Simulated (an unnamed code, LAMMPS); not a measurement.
## Molecular dynamics of glassy 61SiO2-13MgO-11CaO-15ZnO (mol %) (141 atoms)

How do the atoms of glassy 61SiO2-13MgO-11CaO-15ZnO (mol %) (141 atoms) move, and what local order do they keep?

Method: Kohn-Sham DFT, PBE, PAW (set soft_2), plane waves, in the unnamed code.

Most raw output is cut from this account.

## (1) The starting structure

The cell holds 141 atoms: 33 Si, 7 Mg, 6 Ca, 8 Zn and 87 O. Its edges and angles: a = 12.464 Å, b = 12.464 Å, c = 12.464 Å, α = 90.0°, β = 90.0°, γ = 90.0°. 141 atoms (33 Si, 7 Mg, 6 Ca, 8 Zn, 87 O) placed at random at 2.71 g/cm³, melted at 4000 K for 10 ps at fixed volume with the Morse and Coulomb pair potential with partial charges (Pedone, Malavasi, Menziani, Cormack and Segre, J. Phys. Chem. B 110, 11780 (2006)). Quenched from 4000 K to 300 K at 50 K/ps and fixed volume, held 10 ps at zero pressure.

What the set-up can't give: The quench rate of 50 K/ps is many orders above laboratory rates, so the cell is likely richer in defects and strain than a real sample. The network of bonds at the start is that of the classical potential that made the cell. Sampling is at Γ alone, for a cell whose shortest periodic width is 12 Å.

## (2) Making the structure

A classical potential makes the cell.

This step: classical MD, Morse and Coulomb pair potential with partial charges (Pedone, Malavasi, Menziani, Cormack and Segre, J. Phys. Chem. B 110, 11780 (2006)) (LAMMPS 22 Jul 2025 - Update 4).

in.lmp reads:

```
# melt-quench of Si33Mg7Ca6Zn8O87
units metal
atom_style charge
boundary p p p
region box block 0 12.5796 0 12.5796 0 12.5796
create_box 5 box
mass 1 28.0850   # Si
mass 2 24.3050   # Mg
mass 3 40.0780   # Ca
mass 4 65.3800   # Zn
mass 5 15.9990   # O
create_atoms 1 random 33 428233 NULL overlap 1.5 maxtry 2000
create_atoms 2 random 7 428240 NULL overlap 1.5 maxtry 2000
create_atoms 3 random 6 428247 NULL overlap 1.5 maxtry 2000
create_atoms 4 random 8 428254 NULL overlap 1.5 maxtry 2000
create_atoms 5 random 87 428261 NULL overlap 1.5 maxtry 2000
pair_style hybrid/overlay pedone 5.5 coul/long 8.0
pair_coeff * * coul/long
pair_coeff 1 5 pedone 0.340554 2.006700 2.100000 1   # Si-O
pair_coeff 2 5 pedone 0.038908 2.281000 2.586153 5   # Mg-O
pair_coeff 3 5 pedone 0.030211 2.241334 2.923245 5   # Ca-O
pair_coeff 4 5 pedone 0.001221 3.150679 2.851850 1   # Zn-O
pair_coeff 5 5 pedone 0.042395 1.379316 3.618701 22   # O-O
set type 1 charge 2.4
set type 2 charge 1.2
set type 3 charge 1.2
set type 4 charge 1.2
set type 5 charge -1.2
kspace_style pppm 1.0e-4
neigh_modify delay 0 every 1 check yes
thermo_style custom step time temp pe press density
thermo_modify norm yes
timestep 0.002
thermo 100
# [... 15 lines left out ...]
fix md all nvt temp 4000 300 0.2
run 37000 post no
unfix md
thermo 1666
fix md all npt temp 300 300 0.2 iso 0 0 2
run 5000 post no
unfix md
write_dump all custom glass.dump id type xs ys zs modify sort id
```

The run is started by

```console
$ lmp -in in.lmp -log none -nocite
```

## (3) Single point at the start

The forces at the start show how far the geometry lies from a minimum of this functional.

input.yaml reads:

```yaml
crystal:
  lattice:
    - [12.4643, 0.0, 0.0]
    - [0.0, 12.4643, 0.0]
    - [0.0, 0.0, 12.4643]
  atoms:
    - { symbol: Si, position: [0.82854, 0.58245, 0.06382] }
    - { symbol: Si, position: [0.27528, 0.22162, 0.3747] }
    - { symbol: Si, position: [0.56083, 0.89459, 0.05101] }
    - { symbol: Si, position: [0.08571, 0.21185, 0.01513] }
    - { symbol: Si, position: [0.04893, 0.32502, 0.40453] }
    - { symbol: Si, position: [0.36864, 0.90017, 0.89366] }
    - { symbol: Si, position: [0.44925, 0.36872, 0.69761] }
    - { symbol: Si, position: [0.52762, 0.07236, 0.20574] }
    - { symbol: Si, position: [0.26036, 0.89462, 0.55035] }
    - { symbol: Si, position: [0.38622, 0.44118, 0.02185] }
    - { symbol: Si, position: [0.74545, 0.65595, 0.84082] }
    - { symbol: Si, position: [0.62467, 0.70289, 0.18507] }
    - { symbol: Si, position: [0.29707, 0.78548, 0.23181] }
    - { symbol: Si, position: [0.65854, 0.28106, 0.57543] }
    - { symbol: Si, position: [0.75792, 0.89868, 0.90945] }
    - { symbol: Si, position: [0.60268, 0.93577, 0.58822] }
    - { symbol: Si, position: [0.45523, 0.78219, 0.69674] }
    - { symbol: Si, position: [0.95063, 0.02052, 0.42099] }
    - { symbol: Si, position: [0.44418, 0.5718, 0.57542] }
    - { symbol: Si, position: [0.5666, 0.48523, 0.27364] }
    - { symbol: Si, position: [0.03326, 0.4749, 0.78036] }
    - { symbol: Si, position: [0.9372, 0.24623, 0.83201] }
    - { symbol: Si, position: [0.11741, 0.5231, 0.26424] }
    - { symbol: Si, position: [0.86473, 0.60296, 0.62822] }
    - { symbol: Si, position: [0.57488, 0.49637, 0.88206] }
    - { symbol: Si, position: [0.68793, 0.5157, 0.49053] }
    - { symbol: Si, position: [0.96571, 0.71704, 0.2183] }
    - { symbol: Si, position: [0.93638, 0.92312, 0.08993] }
    - { symbol: Si, position: [0.19705, 0.99611, 0.32622] }
    - { symbol: Si, position: [0.70554, 0.2789, 0.91874] }
    - { symbol: Si, position: [0.24546, 0.67008, 0.45568] }
    - { symbol: Si, position: [0.66875, 0.28029, 0.16678] }
    [... 103 atom lines left out ...]
    - { symbol: O, position: [0.14614, 0.58734, 0.47986] }
    - { symbol: O, position: [0.85012, 0.06247, 0.35479] }
    - { symbol: O, position: [0.00739, 0.96147, 0.74889] }
    - { symbol: O, position: [0.26184, 0.72703, 0.34085] }
    - { symbol: O, position: [0.18101, 0.13883, 0.05308] }
    - { symbol: O, position: [0.90991, 0.03352, 0.13603] }
kpoints:
  mp_grid: { grid: [1, 1, 1] }
hamiltonian:
  xc: pbe
scf:
  occupations: { method: fixed }
output:
  forces: true
  stress: true
```

The run is started by

```console
$ dft run input.yaml --threads 4 --pin off --max-ram 8192MiB --backend cpu --events-out ev --progress --plain --runs-dir out
```

Elapsed: 37 s, on 4 threads of Arm Neoverse V1, shared host; peak memory 2.9 GiB.

Read from the output:

```yaml
free_energy: -121405.0912 eV
free_energy_per_atom: -861.0290 eV/atom
scf_cycles: 10
pressure: 4.643 GPa
r_m_s_force_component: 1.44 eV/Å
longest_force: 6.855 eV/Å
fermi_energy: 4.264 eV
```

The r.m.s. force component of 1.4 eV/Å and the pressure of 4.6 GPa set the starting point.

Neighbours are counted within 2.12 Å (O-Si), 2.38 Å (O-Zn), 2.48 Å (O-Mg), 2.83 Å (O-Ca).

Length of the force by element and coordination:

```csv
element,coordination,atoms,mean length of the force (eV/Å),spread,least,most
Ca,all,6,0.791,0.367,0.314,1.32
Ca,4,3,0.824,0.393,0.353,1.32
Ca,5,1,1.12,0,1.12,1.12
Ca,6,2,0.578,0.264,0.314,0.842
Mg,all,7,1.10,0.660,0.120,2.21
Mg,3,1,2.21,0,2.21,2.21
Mg,4,4,0.766,0.515,0.120,1.49
Mg,5,2,1.21,0.380,0.833,1.59
O,all,87,2.03,1.12,0.381,5.32
O,2,48,1.98,1.01,0.472,4.82
O,3,31,2.01,1.19,0.381,5.32
O,4,8,2.39,1.41,0.778,5.02
Si,all,33,3.14,1.35,0.861,6.86
Zn,all,8,0.841,0.467,0.304,1.60
Zn,3,1,0.398,0,0.398,0.398
Zn,4,7,0.904,0.466,0.304,1.60
```

## (4) Dynamics at 600 K

Without a thermostat the total energy must stay constant, which tests forces and time step. The time step is 1.0 fs.

input.yaml: that of step 3 with these lines changed.

```diff
@@ -16 +16,8 @@
   stress: true
+md:
+  timestep: 1.0
+  n_steps: 110
+  ensemble: nve
+  temperature: 600
+  initial_velocities: maxwell_boltzmann
+  seed: 9535
```

Run time: 42 min. Hardware: 4 threads; peak memory 3.1 GiB.

The program notes that the SCF threshold is loose for the stress and it switched symmetry off.

Rows from the run:

```csv
time (fs),T (K),potential (meV/atom),conserved (meV/atom)
0.0,600,0.0,0.00
7.0,697,-12.5,-0.09
15.0,632,-4.1,-0.02
22.0,572,3.6,-0.02
29.0,553,6.1,-0.01
37.0,652,-6.7,-0.07
44.0,626,-3.4,-0.01
51.0,635,-4.5,-0.05
59.0,598,0.2,-0.02
66.0,598,0.2,-0.05
73.0,595,0.6,-0.03
81.0,640,-5.2,-0.05
88.0,623,-3.0,-0.02
95.0,631,-4.1,-0.05
103.0,588,1.5,-0.01
110.0,622,-2.9,-0.05
```

Mean square displacement from the first frame to the last: Si 0.068 Å², Mg 0.12 Å², Ca 0.31 Å², Zn 0.071 Å², O 0.11 Å².

Table of mean square displacement by time lag:

```csv
time lag (fs),Ca (Å²),Mg (Å²),O (Å²),Si (Å²),Zn (Å²)
1.0,5.0e-5,5.4e-5,9.5e-5,5.9e-5,1.5e-5
3.0,4.5e-4,4.9e-4,8.5e-4,5.2e-4,1.4e-4
5.0,0.00127,0.00134,0.00232,0.00141,3.8e-4
10.0,0.00509,0.00528,0.00854,0.00505,0.00145
12.0,0.00733,0.00753,0.0117,0.00681,0.00206
14.0,0.00998,0.0101,0.0151,0.00861,0.00275
16.0,0.0130,0.0130,0.0186,0.0103,0.00352
19.0,0.0184,0.0179,0.0238,0.0127,0.00480
23.0,0.0268,0.0252,0.0305,0.0152,0.00672
25.0,0.0316,0.0290,0.0337,0.0161,0.00776
28.0,0.0394,0.0349,0.0382,0.0172,0.00937
30.0,0.0451,0.0388,0.0412,0.0179,0.0105
32.0,0.0511,0.0428,0.0442,0.0185,0.0116
37.0,0.0675,0.0521,0.0517,0.0203,0.0145
39.0,0.0746,0.0557,0.0547,0.0212,0.0157
41.0,0.0820,0.0590,0.0576,0.0222,0.0169
43.0,0.0896,0.0621,0.0605,0.0233,0.0180
46.0,0.101,0.0664,0.0645,0.0251,0.0198
50.0,0.118,0.0715,0.0692,0.0276,0.0221
52.0,0.126,0.0737,0.0712,0.0289,0.0233
55.0,0.139,0.0767,0.0739,0.0306,0.0250
```

Over the second half of 110 fs the temperature averages 612 K with swings of 17 K r.m.s. The conserved energy stays within 0.088 meV/atom, peak to peak. From first frame to last Ca has the largest mean square displacement, 0.31 Å² at the end; the farthest move is 0.90 Å. The count of bonds goes from 225 in the first frame to 231 in the last, by one set of cutoffs: 2 pairs passed out of them and 8 came within. The run spans 0.11 ps, too short for its means to be equilibrium values.

## (5) Local order late in the run

The g(r) is a mean over the second half; what follows it is taken at the last frame.

Bonds before and after, by the cutoffs listed below:

```csv
pair,bonds before,bonds after,mean before (Å),mean after (Å),spread before (Å),spread after (Å)
O-Si,132,132,1.616,1.646,0.052,0.056
O-Zn,31,33,2.029,2.046,0.082,0.142
O-Mg,30,32,2.063,2.085,0.148,0.164
O-Ca,32,34,2.483,2.480,0.203,0.219
```

Density 2.79 g/cm³, 13.73 Å³ an atom.

Mean of 15 frames. g(r), total and by pair (bins of 0.2 Å):

```csv
r (Å),total,O-O,O-Si,O-Zn,O-Mg,O-Ca,Si-Si
1.50,0.88,0.00,3.07,0.00,0.00,0.00,0.00
1.70,2.88,0.00,9.93,0.12,0.00,0.00,0.00
1.90,0.56,0.00,0.09,3.90,4.29,0.00,0.00
2.10,0.52,0.00,0.00,3.62,3.57,0.83,0.00
2.30,0.35,0.06,0.00,1.03,1.19,3.50,0.00
2.50,0.78,1.62,0.00,0.24,0.34,2.45,0.00
2.70,1.45,3.46,0.02,0.20,0.10,0.98,0.00
2.90,0.85,1.45,0.09,0.39,0.41,0.43,1.70
3.10,0.92,0.83,0.20,0.40,0.43,0.51,4.72
3.30,0.85,0.81,0.72,0.79,0.34,0.63,0.63
3.50,0.83,0.71,0.93,0.83,0.23,0.41,0.10
3.70,0.97,0.78,1.40,1.14,0.92,0.42,0.00
3.90,1.08,0.79,1.68,1.16,1.59,1.01,0.13
4.10,1.16,0.78,1.79,1.49,1.31,1.09,0.86
4.30,1.13,0.75,1.65,1.16,1.62,0.82,1.36
4.50,1.06,0.86,1.08,1.35,1.68,1.30,1.46
4.70,1.04,1.04,0.73,1.30,1.60,1.65,1.27
4.90,1.08,1.44,0.78,0.88,0.82,1.04,1.09
5.10,1.01,1.31,0.70,0.79,0.69,1.27,1.19
5.30,0.97,1.26,0.75,0.56,0.58,0.85,1.47
5.50,0.94,1.01,0.87,0.71,0.64,1.06,1.03
5.70,0.94,0.86,1.04,0.87,0.90,0.80,1.14
5.90,1.00,0.94,1.09,0.94,0.88,0.77,1.07
6.10,0.99,0.92,1.04,1.03,0.96,0.95,0.76
```

Bonds by pair of elements; cutoffs follow the first minimum of g(r), held within bounds set by covalent radii, and pairs that aren't listed don't count as bonded:

```csv
pair A-B,cutoff (Å),bonds,mean length (Å),spread (Å),shortest (Å),B about A,A about B
O-Si,2.16,132,1.65,0.056,1.54,1.52,4
O-Zn,2.5,33,2.05,0.142,1.82,0.379,4.12
O-Mg,2.73,32,2.08,0.164,1.87,0.368,4.57
O-Ca,2.98,34,2.48,0.219,2.17,0.391,5.67
```

How many atoms have how many bonded neighbours:

```csv
element,mean,2,3,4,5,6,7
Ca,5.67,0,0,1,2,1,2
Mg,4.57,0,0,4,2,1,0
O,2.65,40,37,10,0,0,0
Si,4,0,0,33,0,0,0
Zn,4.12,0,0,7,1,0,0
```

Bond angles, per cent of each kind in bins of 5°:

```csv
angle (°),O-Si-O,O-Ca-O,O-Mg-O,O-Zn-O,Si-O-Si
55–60,0.0,3.6,0.0,0.0,0.0
60–65,0.0,2.4,3.4,0.0,0.0
65–70,0.0,9.6,3.4,0.0,0.0
70–75,0.0,7.2,0.0,3.9,0.0
75–80,0.0,8.4,6.8,5.8,0.0
80–85,0.0,4.8,5.1,7.7,0.0
85–90,0.0,2.4,11.9,3.9,0.0
90–95,2.5,6.0,13.6,3.9,0.0
95–100,7.1,4.8,5.1,9.6,0.0
100–105,17.2,2.4,8.5,15.4,0.0
105–110,25.8,9.6,6.8,9.6,0.0
110–115,22.2,2.4,5.1,7.7,0.0
115–120,18.7,6.0,8.5,5.8,4.3
120–125,4.0,6.0,0.0,0.0,14.9
125–130,2.0,3.6,5.1,9.6,6.4
130–135,0.5,3.6,0.0,0.0,14.9
135–140,0.0,3.6,5.1,5.8,19.1
140–145,0.0,2.4,0.0,5.8,10.6
145–150,0.0,2.4,0.0,1.9,10.6
150–155,0.0,1.2,1.7,3.9,6.4
155–160,0.0,2.4,0.0,0.0,4.3
160–165,0.0,0.0,3.4,0.0,8.5
165–170,0.0,2.4,3.4,0.0,0.0
170–175,0.0,0.0,1.7,0.0,0.0
175–180,0.0,2.4,1.7,0.0,0.0
```

Bond angles (no mean is given where the spread exceeds 20°):

```csv
angle,count,mean (°),spread (°)
O-Si-O,198,109,7.3
O-Ca-O,83,-,-
O-Mg-O,59,-,-
O-Zn-O,52,-,-
Si-O-Si,47,139,12.2
```

Oxygen atoms by the number of network formers (Si, P, Ge, B, Al, As, Ga) bound to them:

```csv
network formers bound to O,O atoms,per cent
0,2,2.3
1,38,43.7
2,47,54
```

Network units: each former by its oxygen neighbours and how many of them bridge to another former:

```csv
former,O neighbours,bridging O,atoms
Si,4,1,3
Si,4,2,8
Si,4,3,13
Si,4,4,9
```

Bond length by coordination (bonds to H left out):

```csv
element,coordination,atoms,mean bond length (Å)
Ca,4,1,2.44
Ca,5,2,2.39
Ca,6,1,2.52
Ca,7,2,2.54
Mg,4,4,2.03
Mg,5,2,2.11
Mg,6,1,2.19
O,2,40,1.66
O,3,37,1.96
O,4,10,2.15
Zn,4,7,2.03
Zn,5,1,2.12
```

Rings of the network by King's shortest-path rule, up to 12 atoms, one path for each pair of neighbours; H, halogens, alkali and alkaline-earth atoms are left out, and the last column divides by all other atoms, bonded or not:

```csv
ring size (atoms),rings,per network atom
4,3,0.023
6,3,0.023
8,11,0.086
10,9,0.07
12,26,0.203
```

For some of the pairs, g(r) has its first main peak near 2.7 Å (O-O), 1.6 Å (O-Si), 2.0 Å (O-Zn), 2.0 Å (O-Mg), 2.3 Å (O-Ca) and 3.1 Å (Si-Si). By these cutoffs 33 % of Ca atoms have 5 and as many 7, 57 % of Mg atoms have 4, 46 % of O atoms have 2 and all Si atoms have 4 bonded neighbours. The O-Si-O angle averages 109° with a spread of 7°. Counting bonds to Si alone, not to Zn, 54 % of the oxygens join two of these atoms and 44 % one; 2 % join none. The commonest Si unit has 4 oxygens, 3 of them shared with other formers (13 of 33 atoms). Rings of 12 atoms are the most common (50 % of those counted); sizes run from 4 to 12, where the search stops.

(Continued in part 2 of 2.)

[Logs are printed without paths, hosts, clocks, repeated set-up lines and the standing remarks that a program may print on its own settings, such as how far it seeks lower states.]

[Hosts, paths, dates, database ids (printed as entryN), source tags and the programs' standing remarks are cut or masked in the printed files.]
